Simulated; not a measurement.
# Si3N4 (P6_3/m): P_N, q = 0, part 2 of 2

One charge state (0) of a substitutional impurity in Si3N4 (P6_3/m), run in a cell of 126 host atoms with 1 N taken out and 1 P put in.

Plane-wave PAW DFT, PBEsol; relaxation and single points of a defect supercell.

So far: The structure; Relaxation, PBEsol.

## (3) Single point

Level of this step: plane-wave PAW DFT, PBEsol; single point of a neutral defect supercell on the structure relaxed with PBEsol; PAW set soft_1.

Defect states can disperse in a cell of this size, so the energy is taken again at a 2×2×2 shifted mesh, on the relaxed structure. This run also reports how far each state near the gap is spread.

The sampling is now a 2×2×2 shifted mesh.

The input, q0.point/input.yaml:

```yaml
crystal:
  checkpoint: "../q0.relax.run"
  host: checkpoint
basis:
  ecutwfc: 420
  xc_grid: 2
hamiltonian:
  xc: pbesol
  pseudopotentials: { kind: paw, paw: { folder: soft_1 }, xc_functional: pbe }
kpoints:
  mp_grid: { grid: [2, 2, 2], shift: [0.5, 0.5, 0.5] }
scf:
  occupations: { method: fermi_dirac, width: 0.01 }
  max_iter: 80
output:
  forces: true
  eigenvalues: true
  charged_corrections:
    epsilon: [4.29, 4.29, 4.37]
    static_epsilon: [8.29, 8.29, 8.25]
    defect_position: [0.576408, 0.453208, 0.583333]
  eigenstates: { localisation: true }
  populations: true
  band_densities: [{ bands: [v1, v1] }, { bands: [c1, c1] }]
  write_density: true
  write_potential: true
  volumetric_format: npy
checkpoint:
  read: "../q0.relax.run"
  write: "../q0.point.run"
  compress: false
  write_wavefunctions: false
  write_every: 100000
```

Command:

```
$ dft run input.yaml --threads 4 --pin off --max-ram 15073MiB --backend cpu --events-out ev --progress --plain --runs-dir out
```

Numbers of over 12 decimals in the logs are rounded to 6 here.

The log of the run:

```text
[...]
crystal.checkpoint: the structure is that of <dir>, a `relax` run, at its step 11: its result, under pbesol at a charge of 0 e; 126 atoms read, 0 with a starting moment; crystal.structure_sha256 for this input is
[...]
Crystal: 126 atoms, lattice volume = 1318.628 Å³
Basis set: ecut = 420 eV, 25805 PW (Γ), exchange–correlation on 180×180×120 points (8 copies of the dense FFT grid, shifted against one another)
Bands: 414, of which v1, the nominal top of the filled ones, is band 288 counted from 1 (287 counted from 0)
Symmetry: 1 space group operations
[...]
k-points: 4 of 8 (time reversal used)
[...]
iter 1 solved again at ethr=1.50e-7 eV; its pass at ethr=3.10e-3 eV (dr2=8.67e-4 eV) is discarded
[...]
SCF iter   4: F=-61320.834051 eV  HF=-61320.834051 eV  |F-HF|=1.91e-8  |Δ(HF+E_count)|=   2.97e-8  Δρ=1.16e-6  dr2=2.56e-8  ethr=1.74e-11  ⟨swp⟩=14.8  Hψ=12140  notcnv=0
SCF 1 converged in 4 iterations: F = -61320.834051 eV  dr2 = 2.56e-8
[...]
SCF converged after 4 iterations
Free energy (F): -61320.834051 eV
[...]
Internal energy: -61320.834051 eV  (E = F + TS)
E sigma→0 (E₀):  -61320.834051 eV
Fermi energy:    10.573012 eV
[...]
--- Forces (eV/Å), atoms counted from 1 ---
  atom   1  Si     0.00120770    -0.00091059    -0.00037749
  atom   2  Si    -0.00087325    -0.00122228     0.00140842
  [... 38 atoms left out ...]
  atom  41  N      0.00043630    -0.00149201     0.00233565
  [... 14 atoms left out ...]
  atom  56  Si    -0.00274950     0.00116715    -0.00000665
  [... 2 atoms left out ...]
  atom  59  Si    -0.00520712     0.00675690    -0.00682730
  [... 14 atoms left out ...]
  atom  74  N     -0.00090810     0.00172092    -0.00086214
  [... 6 atoms left out ...]
  atom  81  N      0.00018173    -0.00402856     0.00244698
  [... 1 atom left out ...]
  atom  83  P     -0.00127287     0.00273117    -0.00130361
  [... 17 atoms left out ...]
  atom 101  Si    -0.00382164     0.00634360     0.00661072
  [... 14 atoms left out ...]
  atom 116  N      0.00015685     0.00265578     0.00194016
  [... 6 atoms left out ...]
  atom 123  N     -0.00190087    -0.00238434    -0.00057771
  [... 1 atom left out ...]
  atom 125  N     -0.00007198    -0.00168504    -0.00111589
  [... 1 atom left out ...]
  max |Σ_I F_I| component: 1.16e-5 eV/Å
--- Band table (eV) ---
[...]
[... further k-points left out ...]
--- Löwdin populations: 126 sites ---
  site symbol       q [e]
     0     Si      2.6406
     1     Si      2.6490
  [... 38 atoms left out ...]
    40      N      5.8980
  [... 14 atoms left out ...]
    55     Si      2.8343
  [... 2 atoms left out ...]
    58     Si      2.8519
  [... 14 atoms left out ...]
    73      N      5.8942
  [... 6 atoms left out ...]
    80      N      5.8967
  [... 1 atom left out ...]
    82      P      5.2930
  [... 17 atoms left out ...]
   100     Si      2.8519
  [... 14 atoms left out ...]
   115      N      5.8941
  [... 6 atoms left out ...]
   122      N      5.8967
  [... 1 atom left out ...]
   124      N      5.8980
  [... 1 atom left out ...]
  spilling = 0.014196 (of n_electrons = 576.000000)
--- Band densities, each state counted as filled ---
  window                                       electrons  max residual (eV)  cut levels
  bands: [v1, v1]                               2.000000             3.4e-9           0
  bands: [c1, c1]                               2.000000             2.1e-4           0
```

Elapsed: 3.3 min, on 4 threads of Arm Neoverse V2, shared host; peak memory 8.9 GiB.

Under PBEsol at a 2×2×2 shifted mesh the largest force component on this structure is 0.01 eV/Å.

States next to the filling edge at the first k-point, on the run's own zero (eigenstates.tsv). The participation number counts the atoms that a state is spread over, of 126; bands count from 0.

```csv
spin,band,energy (eV),occupation,participation,largest share on,share
both,282,7.735,2.00,52.7,N63,0.06
both,283,7.831,2.00,48.3,N19,0.05
both,284,7.859,2.00,52.1,N23,0.06
both,285,7.897,2.00,38.1,N22,0.07
both,286,7.972,2.00,28.5,N66,0.11
both,287,8.712,2.00,5.7,P83,0.39
both,288,12.423,0.00,33.9,P83,0.10
both,289,12.599,0.00,59.1,P83,0.05
both,290,12.725,0.00,96.0,P83,0.03
both,291,12.840,0.00,62.2,P83,0.05
both,292,12.875,0.00,51.1,P83,0.07
```

Under PBEsol at the first k-point of a 2×2×2 shifted mesh, the highest filled state is spread over 6 of 126 atoms, and the lowest empty one, 3.71 eV above it, is spread over 34 of 126 atoms.

Valence electrons by atom (Löwdin), nearest atoms first, with the excess over far atoms of the same element, which can also hold differences between inequivalent host sites (the log counts sites from 0):

```csv
atom,distance from the centre (Å),electrons,excess
P83,0.42,5.293,-
Si101,1.95,2.852,0.210
Si59,1.96,2.852,0.210
Si56,2.17,2.834,0.192
N123,2.89,5.897,-0.009
N81,2.90,5.897,-0.009
N125,2.95,5.898,-0.008
N116,2.96,5.894,-0.011
```

Smooth density of the highest filled band in the ab plane at fractional z = 0.583, through the centre, with atoms of Si and N and P within 0.45 Å of it.

Ten steps, logarithmic in the rise over the least value, from '0' (0.00 Å⁻³) to '9' (0.28 Å⁻³), each cell a mean:
```
0000000000000000000000000000000000000
0000000000000000000000000000000000000
0000000000000000000000000000000000000
0000000000000000000000110000000002211
0000000011000000001103310000000012100
0000000001000000012424310000001342000
0000000000000000013411000000001210000
0000000000000000001000000010000000000
0000000000000000000001100000000000000
0000000000000000000234420011000000000
0000000001000000024678631221000000000
0000000233100001468998534421000000000
0000001342000014689976776420000000000
0000002431001024677579875310000000000
0000012210012102335788653100000000000
0000001000024310256765421000000000000
0000000001221111345432100000000000000
0000000012210010000000000000000000000
0000000011100000000000000000000000000
0000000000000000000001000000000000000
0000000000000000000110000000000001000
0000001111000000000000000000000001100
0000000000000000000000000000000000000
0000000000000000000000000000000000000
```
Columns run along a (13.2 Å), rows up along b (13.2 Å). Atoms in or near the plane, at fractional coordinates: Si at (0.02, 0.81), Si at (0.36, 0.47), Si at (0.69, 0.14), Si at (0.18, 0.21), Si at (0.53, 0.88), Si at (0.86, 0.55), Si at (0.12, 0.65), Si at (0.42, 0.28), Si at (0.79, 0.98), N at (0.00, 0.67), N at (0.32, 0.32), N at (0.67, 0.00), N at (0.21, 0.46), N at (0.55, 0.12) and more.

Smooth density of the lowest empty band in the ab plane at fractional z = 0.583, through the centre, with atoms of Si and N and P within 0.45 Å of it.

Ten steps, logarithmic in the rise over the least value, from '0' (0.01 × 1e-3 Å⁻³) to '9' (8.51 × 1e-3 Å⁻³), each cell a mean:
```
2222223332101234433322232211123321111
2222222221013455443221210000011101122
2211111110024554322344310011221002322
1123321112112321366664210134543135421
3355421135410014677645631456653155333
2454321233211134554489734565531355443
2333333210001122213786466543211122222
6322332100000000002457764235554200257
6212221000000000035787643677764211378
1011100000001110257776357898752232123
0000010000013430467764578987535665531
0012221122134423566666777653578754310
0123323553334334456878875435787565310
0134314532233344579989976555545995211
0244201111235535899778765543147853553
1343211233477648997455554320023467752
2444334556787558864334332100035788641
4443345665455667643322211111146776422
4432134553346777643211112342135554213
1222344332246676532122113442123322211
0234542355224554321234212333211233552
2344432476213332112344222222112334641
2333223453122100110121110121022211111
2222221122210012221111223331122211111
```
Columns run along a (13.2 Å), rows up along b (13.2 Å). Atoms in or near the plane, at fractional coordinates: Si at (0.02, 0.81), Si at (0.36, 0.47), Si at (0.69, 0.14), Si at (0.18, 0.21), Si at (0.53, 0.88), Si at (0.86, 0.55), Si at (0.12, 0.65), Si at (0.42, 0.28), Si at (0.79, 0.98), N at (0.00, 0.67), N at (0.32, 0.32), N at (0.67, 0.00), N at (0.21, 0.46), N at (0.55, 0.12) and more.

Valence density in the ab plane at fractional z = 0.583, through the centre, with atoms of Si and N and P within 0.45 Å of it. It is the smooth field of the valence electrons, not physical close to the nuclei.

Values in e/Å³, 13 rows by 16 columns, each cell a mean:
```
0.0 0.1 0.1 0.1 0.1 0.1 0.1 0.1 0.2 0.8 1.9 0.8 0.2 0.2 0.1 0.0
0.2 0.2 0.1 0.1 0.4 0.2 0.1 0.2 0.2 0.4 0.2 0.1 0.2 0.2 0.5 0.4
0.2 0.2 0.2 1.8 2.3 0.3 0.1 0.3 1.5 1.7 0.2 0.1 0.2 1.5 2.8 0.8
1.7 0.5 0.5 1.4 0.5 0.0 0.0 0.4 2.1 1.0 0.1 0.1 0.2 0.8 0.6 0.7
2.1 0.5 0.2 0.2 0.0 0.0 0.0 0.2 0.2 0.1 0.1 0.1 0.1 0.1 0.3 2.0
0.2 0.2 0.2 0.1 0.1 0.1 0.2 0.1 0.1 0.2 0.2 0.1 0.1 0.2 0.4 0.5
0.1 0.1 0.4 2.0 1.3 0.3 0.2 0.3 0.5 0.6 0.4 0.1 0.2 0.5 1.2 0.4
0.1 0.1 0.9 2.0 0.7 0.7 0.4 0.5 0.7 0.4 0.1 0.0 0.2 2.0 2.3 0.3
0.1 0.1 0.1 0.2 1.4 2.7 0.7 0.5 0.4 0.1 0.0 0.0 0.2 0.5 0.3 0.1
0.1 0.1 0.2 0.4 1.3 0.9 0.3 0.2 0.1 0.1 0.1 0.1 0.1 0.1 0.1 0.1
0.2 0.2 0.2 0.5 0.5 0.2 0.2 0.2 0.7 1.1 0.4 0.2 0.2 0.1 0.9 0.9
0.1 0.1 0.8 2.8 1.1 0.1 0.1 0.5 2.6 1.7 0.4 0.4 0.2 0.8 2.8 1.0
0.0 0.1 0.7 1.1 0.2 0.1 0.1 0.2 0.4 0.3 2.0 1.8 0.4 0.6 0.4 0.1
```
Columns run along a (13.2 Å), rows up along b (13.2 Å). Atoms in or near the plane, at fractional coordinates: Si at (0.02, 0.81), Si at (0.36, 0.47), Si at (0.69, 0.14), Si at (0.18, 0.21), Si at (0.53, 0.88), Si at (0.86, 0.55), Si at (0.12, 0.65), Si at (0.42, 0.28), Si at (0.79, 0.98), N at (0.00, 0.67), N at (0.32, 0.32), N at (0.67, 0.00), N at (0.21, 0.46), N at (0.55, 0.12) and more.

From the caveats of place-levels on the PBEsol run of this state at a 2×2×2 shifted mesh, each cut to its opening words:

- charge 0: its displacements don't fall off away from the defect: farther atoms stand 0.022 Å off the host's places

## (4) Summary of results

| Property | Result |
| --- | --- |
| charge | 0 |
| total moment | none, the run has no spin polarisation |
| energy gained in the first finished relaxation of this state as set up | 10.75 eV, from the randomly displaced start |
| largest displacement from the ideal sites | 0.43 Å |
| neighbours of P83 | Si 2.07, Si 2.07, Si 2.10, Si 2.62, N 2.66, N 2.90, N 2.90, N 2.94, N 2.94 Å |
| move of P83 off its site | 0.41 Å |
| highest filled state at the first k-point | spread over 6 of 126 atoms |
| lowest empty state at the first k-point | 3.71 eV above it, spread over 34 of 126 atoms |

What this shows: At charge 0 the cell relaxes by 10.75 eV from its start (a figure that depends in part on that start) in its first finished relaxation; after the last one (PBEsol) atoms stand up to 0.43 Å from the ideal sites; at the first k-point the highest filled state is spread over 6 of 126 atoms and the lowest empty one lies 3.71 eV above it. place-levels (PBEsol) holds charge 0 at 0 μB, and puts (+1/0) at 0.46 eV and (0/−1) at 3.79 eV above the valence top, with a gap of 4.19 eV. The energy fell by 10.746 eV from the randomly displaced start; against the sites as typed, Si56 ends farthest off, by 0.43 Å, once the mean shift is taken out. Limits: the images are only 8.7 Å apart; PBEsol makes the gap too small and tends to spread out bound carriers.

[Logs are printed without paths, hosts, clocks, repeated set-up lines and the standing remarks that a program may print on its own settings, such as how far it seeks lower states.]

[Hosts, paths, dates, database ids (printed as entryN), source tags and the programs' standing remarks are cut or masked in the printed files.]

[A defect's name tells the site on which it was built; relaxed atoms can leave that site.]

[For some hosts the program warned that the k-mesh of the response run may be too coarse for force constants and the static dielectric constant; such warnings are not shown here.]
